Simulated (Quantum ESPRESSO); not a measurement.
System: CaF2 (Fluorite), space group Fm-3m.

Symmetry: Fm-3m, No. 225, cubic system. Conventional cell: a = 5.202 Å, b = 5.202 Å, c = 5.202 Å, α = 90.00°, β = 90.00°, γ = 90.00°. Nearest to Ca lie 8 F at 2.25 Å. Nearest to F lie 4 Ca at 2.25 Å. Farther neighbours and most contacts between anions are not listed.

```
Ca F
1.0
    -2.60109    0.00000    2.60109
     0.00000    2.60109    2.60109
    -2.60109    2.60109    0.00000
Ca F
1 2
Direct
  0.00000 0.00000 0.00000
  0.75000 0.75000 0.75000
  0.25000 0.25000 0.25000
```

Computed with Quantum ESPRESSO 7.5: DFT LDA, scalar-relativistic, plane waves, PseudoDojo norm-conserving pseudopotentials. Run with cutoff 92 Ry, 8×8×8 k-mesh, fixed occupations, acoustic sum rule “simple”.

Degenerate modes summed, no LO-TO term.

Q: What does the calculation give for the infrared spectrum?

3 atoms give 6 optical modes at Γ; symmetry groups them and decides which can show, and 1 distinct line is stronger than 1 % of the strongest. The crystal has an inversion centre, so only odd (u) modes absorb infrared light. The strongest infrared line lies at 328 cm⁻¹ (T1u).

Infrared lines, with heights relative to the strongest:

| position (cm⁻¹) | lines merged | label | IR intensity, relative |
| --- | --- | --- | --- |
| 328 | 3 | T1u | 100 |
| 379 | 3 | T2g | 0.0 |

Wall times in the study that this comes from, which may hold more runs than are used here (LDA, CaF2, 3 atoms, k-mesh 8×8×8, cutoff 92 Ry), on shared hosts:

| program | run | hardware | wall time |
| --- | --- | --- | --- |
| Quantum ESPRESSO's pw.x | SCF | 4 MPI ranks of Arm Neoverse V1 | 13 s |
| Quantum ESPRESSO's ph.x | phonons by linear response | 4 MPI ranks of Arm Neoverse V1 | 4.3 min |
| Quantum ESPRESSO's dynmat.x | zone-centre modes, IR and Raman | 1 thread of Arm Neoverse V1 | 0.45 s |

Each time is that of one step. Some steps read the files of earlier runs, which need not all be listed here.

[Host names and launcher messages were left out of these logs when they were recorded.]

[Logs are printed without paths, hosts, clocks, repeated set-up lines and the standing remarks that a program may print on its own settings, such as how far it seeks lower states.]

[Hosts, paths, dates, database ids (printed as entryN), source tags and the programs' standing remarks are cut or masked in the printed files.]
